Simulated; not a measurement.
# The GaAs/GaP superlattice along [001]: levels across the interface, part 2 of 3

Wanted: how the levels line up in the GaAs/GaP superlattice along [001].

DFT, LDA, plane-wave PAW, default files, scalar-relativistic.

So far: The structure; Relaxing the atoms.

### Step 3. Layer-resolved bands, DOS and potential

The main run: states along the in-plane path, weighed by the side they lie on, with the projected DOS and the planar potential.

The input, input.yaml:

```yaml
crystal:
  lattice:
    - [3.9977696088, 0.0, 0.0]
    - [0.0, 3.9977696088, 0.0]
    - [0.0, 0.0, 21.386751058]
  atoms:
    - { symbol: Ga, position: [0.0, 0.0, 0.0008259445] }
    - { symbol: As, position: [0.5, 0.0, 0.0655465709] }
    - { symbol: Ga, position: [0.5, 0.5, 0.130207817] }
    - { symbol: As, position: [0.0, 0.5, 0.1950015545] }
    - { symbol: Ga, position: [0.0, 0.0, 0.2598045343] }
    - { symbol: As, position: [0.5, 0.0, 0.324607514] }
    - { symbol: Ga, position: [0.5, 0.5, 0.3894012516] }
    - { symbol: As, position: [0.0, 0.5, 0.4540624976] }
    - { symbol: Ga, position: [0.0, 0.0, 0.5187831241] }
    - { symbol: P, position: [0.5, 0.0, 0.5790792059] }
    - { symbol: Ga, position: [0.5, 0.5, 0.6393921423] }
    - { symbol: P, position: [0.0, 0.5, 0.6995975356] }
    - { symbol: Ga, position: [0.0, 0.0, 0.7598045343] }
    - { symbol: P, position: [0.5, 0.0, 0.8200115329] }
    - { symbol: Ga, position: [0.5, 0.5, 0.8802169263] }
    - { symbol: P, position: [0.0, 0.5, 0.9405298627] }
kpoints:
  mp_grid: { grid: [6, 6, 2] }
scf:
  occupations: { method: fermi_dirac, width: 0.02 }
  n_extra_bands: 18
hamiltonian:
  xc: lda
  pseudopotentials: { kind: paw }
output:
  forces: true
  stress: true
  write_potential: true
  volumetric_format: []
  dos:
    projected: true
    de: 0.05
    e_range: [-30, 12]
    nscf_kmesh: { grid: [10, 10, 2] }
    method: { smearing: { sigma: 0.1, scheme: gaussian } }
  eigenstates:
    kpoints:
      - [0.5, 0.5, 0.0]
      - [0.46428571, 0.46428571, 0.0]
      - [0.42857143, 0.42857143, 0.0]
      - [0.39285714, 0.39285714, 0.0]
      - [0.35714286, 0.35714286, 0.0]
      - [0.32142857, 0.32142857, 0.0]
      # [... 26 more points ...]
      - [0.5, 0.4, 0.0]
      - [0.5, 0.45, 0.0]
    e_range: [-8.0, 6.0]
    unfold:
      supercell_matrix: [[1, 0, 0], [0, 1, 0], [0, 0, 1]]
      layers: { axis: 3, edges: [0.13485, 0.3198, 0.63976, 0.8198] }
```

The run is started by

```console
> dft run input.yaml --threads 3 --pin off --max-ram 8192MiB --backend cpu --events-out ev --progress --plain --runs-dir out
```

Numbers of over 12 decimals in the logs are rounded to 6 here.

Log:

```text
[...]
Crystal: 16 atoms, lattice volume = 341.807 Å³
Basis set: ecut = 420 eV, 6703 PW (Γ)
Bands: 110, of which v1, the nominal top of the filled ones, is band 92 counted from 1 (91 counted from 0)
Symmetry: 8 space group operations
[...]
k-points: 20 of 72
[...]
SCF iter   1: F=—  HF=-51659.942308 eV  |F-HF|=—  |Δ(HF+E_count)|=         —  Δρ=5.77e-3  dr2=1.52e-1  ethr=1.77e-3  ⟨swp⟩=7.1  Hψ=8425  notcnv=0  defer=32
[...]
SCF iter   8: F=-51659.893465 eV  HF=-51659.893465 eV  |F-HF|=6.87e-9  |Δ(HF+E_count)|=   2.85e-7  Δρ=4.69e-6  dr2=6.85e-8  ethr=5.43e-11  ⟨swp⟩=16.4  Hψ=19244  notcnv=0
SCF 1 converged in 8 iterations: F = -51659.893465 eV  dr2 = 6.85e-8
[...]
NSCF: frozen V_eff on 42 k-points
[...]
SCF converged after 8 iterations
Free energy (F): -51659.893465 eV
[...]
Internal energy: -51659.893465 eV  (E = F + TS)
E sigma→0 (E₀):  -51659.893465 eV
Fermi energy:    7.934844 eV
[...]
--- Forces (eV/Å), atoms counted from 1 ---
  atom   1  Ga     0.00000000    -0.00000000    -0.02777617
  atom   2  As    -0.00000000    -0.00000000    -0.00352350
  atom   3  Ga     0.00000000    -0.00000000     0.00234068
  atom   4  As    -0.00000000    -0.00000000     0.00270249
  atom   5  Ga     0.00000000    -0.00000000    -0.00000000
  atom   6  As    -0.00000000     0.00000000    -0.00270249
  atom   7  Ga     0.00000000    -0.00000000    -0.00234068
  atom   8  As    -0.00000000    -0.00000000     0.00352350
  atom   9  Ga     0.00000000     0.00000000     0.02777617
  atom  10  P     -0.00000000     0.00000000     0.00307720
  atom  11  Ga     0.00000000    -0.00000000     0.00062818
  atom  12  P     -0.00000000    -0.00000000    -0.00235878
  atom  13  Ga     0.00000000    -0.00000000    -0.00000000
  atom  14  P     -0.00000000     0.00000000     0.00235878
  atom  15  Ga     0.00000000     0.00000000    -0.00062818
  atom  16  P     -0.00000000     0.00000000    -0.00307720
  max |Σ_I F_I| component: 6.06e-16 eV/Å
--- Stress (GPa, compression-positive) ---
       -3.398044       0.000000       0.000000
        0.000000      -3.398044       0.000000
        0.000000       0.000000      -0.025418
  P = ⅓ Tr σ = -2.2738 GPa (-22.738 kbar)
--- Band table (eV; the first three rows and the last of 20) ---
  k-point 0: bands = [... 88 lower, 6.6718, 7.3770, 7.3770, 7.5940, 8.2895, 8.3332, 8.3633, 8.6356, ... 14 higher]
  k-point 1: bands = [... 88 lower, 6.9959, 6.9959, 7.2772, 7.2772, 8.2931, 8.3632, 8.6850, 8.7873, ... 14 higher]
  k-point 2: bands = [... 88 lower, 6.8913, 7.0200, 7.0275, 7.2505, 8.7015, 9.0339, 9.2036, 9.3149, ... 14 higher]
  k-point 19: bands = [... 88 lower, 4.6930, 4.7105, 4.7172, 4.7172, 9.2468, 9.2468, 9.3776, 9.3776, ... 14 higher]
```

Elapsed: 2.3 min, on 3 threads of Intel Xeon at 2.80GHz (Skylake/Cascade Lake), shared host; peak memory 1.6 GiB; 5.9 min of CPU time.

The column dr2 measures how far the density is from self-consistency, as an energy; F and HF (Harris–Foulkes) agree once it is small.

This step gave:

```yaml
gap_on_the_k_mesh: 0.6955 eV
zero_of_energy: valence-band maximum
share_of_occupied_states_in_no_projected_shell: 0.0023 of the occupied states in the window
```

A(k,E), total over k along the path and E. Zero: valence-band maximum.

Ten even steps from '_' (0.1 eV⁻¹) to '@' (13.2 eV⁻¹), each cell a mean:
```
__::..::++==::++**++++++++====--==::::______________..::--==____--==__
%%==----====##--==##**--..::::::..::..____________..::..==--::____::%%
..--::==::::____..::****++==--==++==----::::::::::--==**==++****++==..
::--==::::......____..====------==++======----====--::____..::--==--::
::::......____________..====------::::----==--..__::____________..::::
__________________________--==--..____________..::____________________
____________________________..________________________________________
____________________..::::----::::::..________________________________
________________..::::::::--::==--======--....________________________
____________..--++==--::--::--::::..::----**++****++::..______________
__________::++--::..::==::::--::::----++**++****++++++**++..__________
______::####==::--::....--**++**====--::::----==**++++--==****::______
++**##%%==..::--::--==++++======++----::::..--::..::++++::--++@@@@**++
@@%%##++==--..__::====++==------==++----::::........::++%%++::::==%%@@
**++--....::====++++++::............--....____......____..++**++++****
__..::====----====::____::::..::::__..--..::________________..::::..__
____________..::..__..::__________::____::__..________________________
__________..::____::..______________::____::__..______________________
________..::__::::______....::....____::..__::..::::::::______________
______::--::::....::::....______..::::..::::..--------==++==..________
----**++==------::....................::----====------====**%%%%++----
##**==::::..____________________________________....__________..==**##
```
Columns: k along the path (Å⁻¹) from 0 to 2.68; rows upwards: E (eV) from -7.36 to 3.46.

A(k,E), GaAs middle over k along the path and E. Zero: valence-band maximum.

Values in eV⁻¹, 12 rows by 16 columns, each cell a mean:
```
0.94 0.77 1.17 1.13 1.39 1.02 0.88 0.82 0.30 0.09 0.10 0.18 0.48 0.65 0.32 0.90
0.72 0.94 0.55 0.31 0.53 1.39 0.92 1.09 0.87 0.78 0.72 0.78 0.78 1.00 1.22 0.77
0.60 0.30 0.18 0.05 0.05 0.38 0.99 0.71 0.46 0.48 0.48 0.33 0.13 0.07 0.25 0.61
0.04 0.03 0.03 0.03 0.06 0.13 0.40 0.20 0.09 0.07 0.07 0.07 0.03 0.03 0.03 0.04
0.03 0.03 0.04 0.20 0.62 0.88 0.99 1.04 0.95 0.70 0.38 0.21 0.07 0.04 0.03 0.03
0.05 0.08 0.48 0.93 0.76 0.82 0.63 0.56 0.75 1.19 1.60 1.58 1.19 0.38 0.07 0.05
0.84 1.30 1.14 0.79 0.76 1.12 1.45 1.29 0.81 0.48 0.51 0.73 0.96 1.24 1.41 0.85
1.89 1.11 0.81 0.85 1.13 0.68 0.30 0.56 0.74 0.46 0.32 0.37 0.67 1.19 1.19 1.88
0.29 0.57 0.61 0.61 0.35 0.34 0.35 0.35 0.37 0.41 0.16 0.05 0.05 0.13 0.31 0.27
0.05 0.06 0.32 0.40 0.36 0.10 0.07 0.10 0.31 0.39 0.27 0.13 0.08 0.06 0.05 0.05
0.11 0.48 0.66 0.47 0.38 0.36 0.34 0.36 0.41 0.57 0.77 1.08 1.13 0.95 0.31 0.11
1.34 0.98 0.54 0.35 0.22 0.21 0.21 0.21 0.24 0.40 0.62 0.49 0.47 0.63 1.20 1.35
```
Columns: k along the path (Å⁻¹) from 0 to 2.68; rows upwards: E (eV) from -7.36 to 3.46.

A(k,E), GaP middle over k along the path and E. Zero: valence-band maximum.

Ten even steps from '_' (0.02 eV⁻¹) to '@' (2.63 eV⁻¹), each cell a mean:
```
__::..::====::**%%====++++--==--==::::________________::::==____----__
%%==----====**----@@++::..::::::....::____________......==--::____::%%
..--::--::::____..::##++====----====::::..........::==**====++**++==..
::::--::......______..==--::::::--==----==--======--::______..----::::
::::....______________::++::::::------------::..__..____________..::::
________________________..++**++::..__________....____________________
____________________________..________________________________________
____________________..::::..::......__________________________________
__________________::::::::--::--::----::..____________________________
______________--====--..==--------::::----++--::::::::..______________
__________..==--....::==::::--::::----==++==**####++--====..__________
______::++##==::--::....--++==++----::..::--==++**##++----**==..______
==++**##==..::::::::--====::::::==::------::--::..::++==::::++%%##++==
######++==--..__..----====++++++==**----::::........::++%%--::::++####
##**::....::----==++**==::..::..::::--....____..________..**++====**##
..::--========++++--____::::..::::__..--..::________________::----::..
____________..::..__..::__________::____::__..________________________
__________..::____::..______________::____::__..______________________
__________::__..::______..........____::..__::..::::::::______________
______..--::::....::::....______..::::..::::..--------====--..________
....==++--::----::....____________....::--==++==----====++##%%##::....
%%%%++--::::..________________________________........______..::##%%%%
```
Columns: k along the path (Å⁻¹) from 0 to 2.68; rows upwards: E (eV) from -7.36 to 3.46.

Peaks of A(k,E) at the labelled points: for each region the eleven nearest the zero at most, each over 6 % of that point's highest, less those above the energy where the solved bands run out; weight and spread sum the levels within three half widths or 0.3 eV, so near peaks share levels. Peaks of the spectral function, the first 40 of 83 rows:

| point | weight on | E (eV) | A (1/eV) | weight near the peak | rms spread of levels (eV) |
| --- | --- | --- | --- | --- | --- |
| M | total | -7.04 | 13.06 | 8 | 0.139 |
| M | total | -3.66 | 10.45 | 4 | 0.068 |
| M | total | -3.26 | 24.13 | 8 | 0.034 |
| M | total | -2.74 | 13.48 | 4 | 0.016 |
| M | total | 1.38 | 7.343 | 4 | 0.129 |
| M | total | 1.62 | 7.459 | 4 | 0.129 |
| M | total | 2.62 | 14.66 | 8 | 0.121 |
| M | total | 2.84 | 14.71 | 8 | 0.121 |
| M | GaAs middle | -6.88 | 3.608 | 1.409 | 0.063 |
| M | GaAs middle | -3.76 | 1.092 | 0.361 | 0.066 |
| M | GaAs middle | -3.68 | 1.055 | 0.361 | 0.066 |
| M | GaAs middle | -3.24 | 4.896 | 1.699 | 0.037 |
| M | GaAs middle | -2.74 | 2.71 | 0.803 | 0.016 |
| M | GaAs middle | 1.38 | 1.427 | 0.769 | 0.129 |
| M | GaAs middle | 1.62 | 1.413 | 0.769 | 0.129 |
| M | GaAs middle | 2.62 | 2.594 | 1.423 | 0.12 |
| M | GaAs middle | 2.84 | 2.638 | 1.423 | 0.12 |
| M | GaP middle | -7.24 | 3.55 | 1.449 | 0.083 |
| M | GaP middle | -3.66 | 2.891 | 1.158 | 0.068 |
| M | GaP middle | -3.26 | 3.62 | 1.175 | 0.035 |
| M | GaP middle | -2.74 | 2.208 | 0.655 | 0.016 |
| M | GaP middle | 1.38 | 1.234 | 0.684 | 0.129 |
| M | GaP middle | 1.62 | 1.303 | 0.684 | 0.129 |
| M | GaP middle | 2.62 | 2.802 | 1.503 | 0.119 |
| M | GaP middle | 2.84 | 2.742 | 1.503 | 0.119 |
| Γ | total | -2.74 | 8.43 | 4 | 0.096 |
| Γ | total | -2.02 | 13.42 | 6 | 0.083 |
| Γ | total | -0.96 | 10.98 | 4 | 0.046 |
| Γ | total | -0.22 | 7.433 | 3 | 0.102 |
| Γ | total | -0.02 | 4.875 | 3 | 0.102 |
| Γ | total | 0.74 | 9.645 | 3 | 0.03 |
| Γ | total | 1.04 | 5.56 | 3 | 0.18 |
| Γ | total | 1.2 | 5.436 | 3 | 0.184 |
| Γ | total | 1.5 | 7.207 | 3 | 0.144 |
| Γ | total | 2 | 7.464 | 3 | 0.128 |
| Γ | total | 2.3 | 6.727 | 3 | 0.143 |
| Γ | GaAs middle | -2.72 | 2.657 | 0.831 | 0.038 |
| Γ | GaAs middle | -2.06 | 2.566 | 1.131 | 0.085 |
| Γ | GaAs middle | -0.98 | 1.738 | 0.619 | 0.045 |
| Γ | GaAs middle | -0.22 | 2.013 | 0.759 | 0.093 |

The DOS has structure finer than the step of the table below, so its rows give means over 1 eV, whole bins alone (the curve runs from -16.9 to 3.22 eV). Peaks (eV: height): total -15.0: 282; Ga 4p -3.2: 3.59, -2.3: 3.86, -1.7: 3.29, 2.4: 3.83; P 3p -6.7: 3.48, -3.2: 3.60, -2.4: 4.41, -1.7: 3.87; As 4p -6.6: 3.38, -3.7: 2.78, -2.3: 3.93, -1.7: 4.45; Ga 4s -11.2: 1.24, -6.7: 6.85, 2.3: 2.81.

The DOS by E, zero at the valence-band maximum; means over each step; 7 of 8 lines; values in states/eV/cell:

| E (eV) | total | Ga 4p | P 3p | As 4p | Ga 4s | As 4s | P 3s |
| --- | --- | --- | --- | --- | --- | --- | --- |
| -16 | 0 | 0 | 0 | 0 | 0 | 0 | 0 |
| -15 | 80.0 | 0.0966 | 0.151 | 0.135 | 0.0239 | 0.249 | 0.203 |
| -14 | 6.0e-4 | 0 | 0 | 0 | 0 | 0 | 0 |
| -13 | 0.447 | 0.0418 | 0.00284 | 0.00626 | 0.156 | 0.170 | 0.0624 |
| -12 | 3.28 | 0.635 | 0.0561 | 0.0733 | 0.811 | 1.03 | 0.589 |
| -11 | 7.63 | 1.74 | 0.129 | 0.116 | 1.08 | 2.76 | 1.52 |
| -10 | 4.64 | 1.24 | 0.0594 | 0.0228 | 0.308 | 0.790 | 2.04 |
| -9 | 0 | 1.4e-5 | 0 | 0 | 0 | 5.5e-6 | 2.7e-5 |
| -8 | 0 | 0 | 2.6e-5 | 0 | 3.1e-5 | 0 | 0 |
| -7 | 6.24 | 0.476 | 1.46 | 1.22 | 2.79 | 0.0991 | 0.133 |
| -6 | 5.33 | 0.545 | 1.05 | 1.22 | 1.94 | 0.244 | 0.275 |
| -5 | 2.23 | 0.227 | 0.497 | 0.479 | 0.646 | 0.166 | 0.179 |
| -4 | 6.60 | 2.09 | 2.10 | 1.60 | 0.458 | 0.133 | 0.150 |
| -3 | 10.3 | 3.28 | 3.31 | 2.94 | 0.432 | 0.116 | 0.129 |
| -2 | 11.0 | 3.17 | 3.70 | 3.63 | 0.247 | 0.0701 | 0.0720 |
| -1 | 5.69 | 1.33 | 1.78 | 2.38 | 0.0688 | 0.0191 | 0.0250 |
| 0 | 0.588 | 0.0918 | 0.176 | 0.305 | 0.00204 | 4.8e-4 | 0.00130 |
| 1 | 1.24 | 0.394 | 0.163 | 0.0698 | 0.310 | 0.0844 | 0.119 |
| 2 | 9.57 | 2.90 | 1.23 | 1.16 | 2.12 | 0.589 | 0.643 |

Simulated valence spectra by photon energy, shown to 13 eV, since a deeper line would dwarf them at some energies; the 100 % can be that line's tail at the edge; this run's widths, added to any smearing of the DOS itself: Gaussian 0.45 eV, Lorentzian 0.2 eV plus 0.08 an eV of depth. Table of intensity by binding energy, zero at the valence-band maximum; values in % of the maximum within 13 eV:

| binding energy (eV) | 21.2 eV | 40.8 eV | 250 eV | 1486.7 eV | 5414.7 eV |
| --- | --- | --- | --- | --- | --- |
| -1 | 2.38 | 3.86 | 2.10 | 3.21 | 1.78 |
| 0 | 11.0 | 11.5 | 3.58 | 8.07 | 4.97 |
| 1 | 63.9 | 58.1 | 11.7 | 37.1 | 24.3 |
| 2 | 98.5 | 94.9 | 18.3 | 59.2 | 40.9 |
| 3 | 85.6 | 89.0 | 17.6 | 56.9 | 42.8 |
| 4 | 50.7 | 61.1 | 13.4 | 40.6 | 33.6 |
| 5 | 20.4 | 38.0 | 9.92 | 29.9 | 31.9 |
| 6 | 30.9 | 60.5 | 14.2 | 49.9 | 58.8 |
| 7 | 26.2 | 55.9 | 14.8 | 47.1 | 55.6 |
| 8 | 5.17 | 20.3 | 10.9 | 18.5 | 15.4 |
| 9 | 3.55 | 27.9 | 15.0 | 24.8 | 19.9 |
| 10 | 8.14 | 78.8 | 28.0 | 64.0 | 64.4 |
| 11 | 7.90 | 95.9 | 40.5 | 90.9 | 97.9 |
| 12 | - | 75.9 | 54.0 | 79.0 | 61.2 |

Maxima picked by a test of local sharpness, so broad peaks and shoulders can be missing; peaks within 0.45 eV of a curve's cut are left out. Valence peaks, by row:

| photon energy (eV) | binding energy (eV) | height (% of the maximum within 13 eV) | main shell | its share (%) |
| --- | --- | --- | --- | --- |
| 21.2 | 10.51 | 9.817 | Ga 4p | 62.13 |
| 21.2 | 6.509 | 39.07 | As 4p | 69.84 |
| 21.2 | 2.309 | 100 | As 4p | 63.66 |
| 40.8 | 14.96 | 591.1 | Ga 3d | 98.51 |
| 40.8 | 10.66 | 100 | P 3s | 46.2 |
| 40.8 | 6.559 | 76.22 | Ga 4s | 35.37 |
| 40.8 | 2.409 | 98.18 | P 3p | 39.49 |
| 250 | 14.96 | 799.3 | Ga 3d | 99.85 |
| 250 | 6.559 | 17.3 | Ga 3d | 38.12 |
| 250 | 2.409 | 18.96 | P 3p | 41.63 |
| 1487 | 14.96 | 700.7 | Ga 3d | 99.01 |
| 1487 | 10.86 | 91.53 | As 4s | 35.02 |
| 1487 | 6.559 | 63.79 | Ga 4s | 49.63 |
| 1487 | 2.459 | 61.47 | As 4p | 48.96 |
| 5415 | 14.96 | 109.1 | Ga 3d | 91.33 |
| 5415 | 10.81 | 100 | As 4s | 57.1 |
| 5415 | 6.559 | 77.56 | Ga 4s | 70.11 |
| 5415 | 2.659 | 44.12 | As 4p | 45.78 |

The planar mean, electrostatic potential oscillates, so the rows of the table below give means over windows of 2.75 Å about each position, cut where the curve ends. Its maxima inside the range that stand out by 2 % of the span (Å: eV): 1.3: -0.327, 3.1: -2.39, 4.2: -0.283, 5.8: -2.39, 7.0: -0.297, 8.0: -2.39, 9.7: -0.318, 10.8: -2.40, 13.7: -2.50, 16.2: -2.51, 18.9: -2.50. Its minima: 0.6: -2.63, 2.2: -2.62, 3.4: -2.65, 4.9: -2.64, 6.2: -2.62, 7.7: -2.64, 8.9: -2.64, 10.4: -2.61, 12.3: -5.84, 15.0: -5.86, 17.5: -5.88, 20.1: -5.83.

From the valence-band maximum. Planar mean, electrostatic potential against z; means over each step:

| z (Å) | planar mean, electrostatic potential (eV) |
| --- | --- |
| 1.38 | -1.91 |
| 4.12 | -1.90 |
| 6.88 | -1.90 |
| 9.62 | -1.91 |
| 12.38 | -3.63 |
| 15.12 | -3.64 |
| 17.88 | -3.64 |
| 20.62 | -4.05 |

(Part 2 of 3 ends here.)

[Logs are printed without paths, hosts, clocks, repeated set-up lines and the standing remarks that a program may print on its own settings, such as how far it seeks lower states.]

[Hosts, paths, dates, database ids (printed as entryN), source tags and the programs' standing remarks are cut or masked in the printed files.]

[Maps of the electrostatic potential energy from the program leave out the sawtooth potential of an applied field or a dipole correction, so their vacuum need not be flat; work functions include it.]
